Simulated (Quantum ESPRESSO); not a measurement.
**VSe: where do free moments turn?**

The moments of VSe start in several directions and relax. Which textures last, and at what energy?

Method: LDA with U = 3.2 eV on V d (ortho-atomic projectors); plane waves with GBRV 1.5 LDA potentials, no spin-orbit coupling, in Quantum ESPRESSO 7.5.

Report form: the programs' logs are mostly left out.

The database entry behind the starting cell is an old determination (1939), so it need not match the best structure at ambient conditions.

## Step 1: The structure

It takes space group P6_3/mmc (No. 194, hexagonal). Conventional cell: a = 3.582 Å, b = 3.582 Å, c = 5.992 Å, α = 90.00°, β = 90.00°, γ = 120.00°. Nearest to V lie 6 Se at 2.55 Å. Nearest to Se lie 6 V at 2.55 Å. Farther neighbours and most contacts between anions are not listed.

As a file:

```cif
data_structure
_symmetry_space_group_name_H-M 'P6_3/mmc'
_symmetry_Int_Tables_number 194
_cell_length_a 3.5820
_cell_length_b 3.5820
_cell_length_c 5.9920
_cell_angle_alpha 90.000
_cell_angle_beta 90.000
_cell_angle_gamma 120.000
_cell_volume 66.58
loop_
_atom_site_label
_atom_site_type_symbol
_atom_site_symmetry_multiplicity
_atom_site_Wyckoff_symbol
_atom_site_fract_x
_atom_site_fract_y
_atom_site_fract_z
_atom_site_occupancy
V1 V 2 a 0.00000 0.00000 0.00000 1
Se1 Se 2 c 0.33333 0.66667 0.25000 1
```

The cell comes from the Crystallography Open Database.

## Step 2: Start 1: collinear parallel

The input, pw.in:

```
&CONTROL
  calculation = 'scf'
  prefix = 'pwscf'
  outdir = './tmp'
  pseudo_dir = './pseudo'
  disk_io = 'nowf'
/
&SYSTEM
  ibrav = 0
  celldm(1) = 8
  nat = 4
  ntyp = 2
  ecutwfc = 40
  ecutrho = 280
  nbnd = 54
  occupations = 'smearing'
  smearing = 'fd'
  degauss = 0.00734986
  noncolin = .true.
  starting_magnetization(1) = 0.1538
  angle1(1) = 0
  angle2(1) = 0
  starting_magnetization(2) = 0
  nosym = .true.
/
&ELECTRONS
  conv_thr = 8d-09
  electron_maxstep = 150
  mixing_beta = 0.3
/
ATOMIC_SPECIES
V      50.9415 v_lda_v1.4.uspp.F.UPF
Se     78.9710 se_lda_v1.uspp.F.UPF
CELL_PARAMETERS alat
   0.8461248723012    0.0000000000000    0.0000000000000
  -0.4230624361506    0.7327656341971    0.0000000000000
   0.0000000000000    0.0000000000000    1.4154048673447
ATOMIC_POSITIONS crystal
V       0.0000000000    0.0000000000    0.0000000000
V       0.0000000000    0.0000000000    0.5000000000
Se      0.3333333333    0.6666666667    0.2500000000
Se      0.6666666667    0.3333333333    0.7500000000
K_POINTS automatic
5 5 3 0 0 0
HUBBARD {ortho-atomic}
U V-3d 3.2000
```

Run with:

```console
$ OMP_NUM_THREADS=1 mpirun -n 4 pw.x -nk 4 -in pw.in > pw.out
```

The job ended after 2.3 min (4 MPI ranks of Arm Neoverse V1, shared host; peak memory 0.78 GiB; 9.2 min of CPU time).

Spin moment in the atom's sphere by atom:

| atom | x (μB) | y (μB) | z (μB) | size |
| --- | --- | --- | --- | --- |
| V1 | 0.00 | 0.00 | 2.50 | 2.50 |
| V2 | 0.00 | 0.00 | 2.50 | 2.50 |
| Se3 | 0.00 | 0.00 | -0.02 | 0.02 |
| Se4 | 0.00 | 0.00 | -0.02 | 0.02 |

Read from the output:

* smearing term TS: 0.008064 eV
* magnetization: 0, 0, 5.985 μB
* absolute magnetization: 6.14 μB
* final state: ferromagnetic

## Step 3: Start 2: random 2

The input, pw.in:

```
&CONTROL
  calculation = 'scf'
  prefix = 'pwscf'
  outdir = './tmp'
  pseudo_dir = './pseudo'
  disk_io = 'nowf'
/
&SYSTEM
  ibrav = 0
  celldm(1) = 8
  nat = 4
  ntyp = 3
  ecutwfc = 40
  ecutrho = 280
  nbnd = 54
  occupations = 'smearing'
  smearing = 'fd'
  degauss = 0.00734986
  noncolin = .true.
  starting_magnetization(1) = 0.1539
  angle1(1) = 47.393
  angle2(1) = 4.285
  starting_magnetization(2) = 0.1539
  angle1(2) = 106.131
  angle2(2) = 160.491
  starting_magnetization(3) = 0
  nosym = .true.
/
&ELECTRONS
  conv_thr = 8d-09
  electron_maxstep = 150
  mixing_beta = 0.3
/
ATOMIC_SPECIES
V1     50.9415 v_lda_v1.4.uspp.F.UPF
V2     50.9415 v_lda_v1.4.uspp.F.UPF
Se     78.9710 se_lda_v1.uspp.F.UPF
CELL_PARAMETERS alat
   0.8461248723012    0.0000000000000    0.0000000000000
  -0.4230624361506    0.7327656341971    0.0000000000000
   0.0000000000000    0.0000000000000    1.4154048673447
ATOMIC_POSITIONS crystal
V1      0.0000000000    0.0000000000    0.0000000000
V2      0.0000000000    0.0000000000    0.5000000000
Se      0.3333333333    0.6666666667    0.2500000000
Se      0.6666666667    0.3333333333    0.7500000000
K_POINTS automatic
5 5 3 0 0 0
HUBBARD {ortho-atomic}
U V1-3d 3.2000
U V2-3d 3.2000
```

It took 6 min on 4 MPI ranks; peak memory 0.79 GiB; 24 min of CPU time.

Spin moment in the atom's sphere by atom:

| atom | x (μB) | y (μB) | z (μB) | size |
| --- | --- | --- | --- | --- |
| V1 | 2.06 | -0.33 | 1.20 | 2.41 |
| V2 | -2.06 | 0.34 | -1.20 | 2.41 |
| Se3 | 0.00 | 0.00 | 0.00 | 0.00 |
| Se4 | 0.00 | 0.00 | 0.00 | 0.00 |

Read from the output:

```yaml
smearing_term_ts: 2.30e-4 eV
magnetization: -0.001, 0.003, 0.003 μB
absolute_magnetization: 5.803 μB
final_state: antiferromagnetic
```

## Step 4: Start 3: two sublattices 30 degrees apart

Changes to pw.in since step 3:

```diff
@@ -19,8 +19,8 @@
   noncolin = .true.
-  starting_magnetization(1) = 0.1539
-  angle1(1) = 47.393
-  angle2(1) = 4.285
-  starting_magnetization(2) = 0.1539
-  angle1(2) = 106.131
-  angle2(2) = 160.491
+  starting_magnetization(1) = 0.1538
+  angle1(1) = 90
+  angle2(1) = 0
+  starting_magnetization(2) = 0.1538
+  angle1(2) = 90
+  angle2(2) = 29.999
   starting_magnetization(3) = 0
```

Run time: 25 min. Hardware: 4 MPI ranks; peak memory 0.79 GiB.

Spin moment in the atom's sphere by atom:

| atom | x (μB) | y (μB) | z (μB) | size |
| --- | --- | --- | --- | --- |
| V1 | 0.63 | -2.33 | 0.03 | 2.41 |
| V2 | -0.63 | 2.33 | -0.02 | 2.41 |
| Se3 | 0.00 | 0.00 | 0.00 | 0.00 |
| Se4 | 0.00 | 0.00 | 0.00 | 0.00 |

Read from the output:

```
smearing term TS       : 2.30e-4 eV
magnetization          : -0.003, -0.001, 0.008 μB
absolute magnetization : 5.803 μB
final state            : antiferromagnetic
```

## Step 5: Start 4: random 1

Changes to pw.in since step 4:

```diff
@@ -19,8 +19,8 @@
   noncolin = .true.
-  starting_magnetization(1) = 0.1538
-  angle1(1) = 90
-  angle2(1) = 0
-  starting_magnetization(2) = 0.1538
-  angle1(2) = 90
-  angle2(2) = 29.999
+  starting_magnetization(1) = 0.1539
+  angle1(1) = 65.796
+  angle2(1) = -47.177
+  starting_magnetization(2) = 0.1539
+  angle1(2) = 59.284
+  angle2(2) = -146.476
   starting_magnetization(3) = 0
```

Elapsed: 18 min, on 4 MPI ranks; peak memory 0.79 GiB.

Spin moment in the atom's sphere by atom:

| atom | x (μB) | y (μB) | z (μB) | size |
| --- | --- | --- | --- | --- |
| V1 | 2.38 | -0.35 | -0.18 | 2.41 |
| V2 | -2.38 | 0.36 | 0.17 | 2.41 |
| Se3 | 0.00 | 0.00 | 0.00 | 0.00 |
| Se4 | 0.00 | 0.00 | 0.00 | 0.00 |

Read from the output:

```
smearing term TS       : 2.30e-4 eV
magnetization          : 0.001, 0.011, -0.009 μB
absolute magnetization : 5.803 μB
final state            : antiferromagnetic
```

## Step 6: Start 5: collinear alternating

Changes to pw.in since step 5:

```diff
@@ -19,8 +19,8 @@
   noncolin = .true.
-  starting_magnetization(1) = 0.1539
-  angle1(1) = 65.796
-  angle2(1) = -47.177
-  starting_magnetization(2) = 0.1539
-  angle1(2) = 59.284
-  angle2(2) = -146.476
+  starting_magnetization(1) = 0.1538
+  angle1(1) = 0
+  angle2(1) = 0
+  starting_magnetization(2) = 0.1538
+  angle1(2) = 180
+  angle2(2) = 0
   starting_magnetization(3) = 0
```

Run time: 2.4 min. Hardware: 4 MPI ranks; peak memory 0.79 GiB; 9.5 min of CPU time.

Read from the output:

```
smearing term TS       : 2.30e-4 eV
magnetization          : 0, 0, 0 μB
absolute magnetization : 5.803 μB
final state            : antiferromagnetic
largest moment         : 2.411 μB
```

## Step 7: The textures together

Textures, by row:

| start | final state | energy over the lowest (meV a seeded atom) | smallest moment (μB) | largest moment (μB) | net moment (μB a cell) | angles to the first moment (degrees) |
| --- | --- | --- | --- | --- | --- | --- |
| collinear parallel | ferromagnetic | 131.7 | 2.5 | 2.5 | 5.985 | 0 |
| random 2 | antiferromagnetic | 0 | 2.411 | 2.411 | 0.004256 | 180 |
| two sublattices 30 degrees apart | antiferromagnetic | 0 | 2.411 | 2.411 | 0.00826 | 180 |
| random 1 | antiferromagnetic | 0 | 2.411 | 2.411 | 0.01381 | 180 |
| collinear alternating | antiferromagnetic | 0 | 2.411 | 2.411 | 0 | 180 |

## Step 8: What came out

| Item | Value |
| --- | --- |
| lowest start | random 2, two sublattices 30 degrees apart, random 1 and collinear alternating |
| its final state | antiferromagnetic |
| its moments | 2.41 μB |
| its net moment | 0.00426 μB a cell |

In words: No finished start ends non-collinear. The mesh is coarse, so differences of some ten meV can be noise where moments are itinerant. Without spin–orbit coupling only the angles between moments matter. The cell holds only so many moments, so longer spirals cannot form in it. Energies are free energies at an electronic temperature of 1160 K, which lowers moments and differences where the moments are itinerant.

[Logs and program files are shortened in this print: banners, set-up blocks, solver, clock and traceback lines can be left out without a mark of their own.]

[Logs are printed without paths, hosts, clocks, repeated set-up lines and the standing remarks that a program may print on its own settings, such as how far it seeks lower states.]

[Hosts, paths, dates, database ids (printed as entryN), source tags and the programs' standing remarks are cut or masked in the printed files.]

[Where a cell is said to come from a database of computed structures, the database is the Materials Project.]
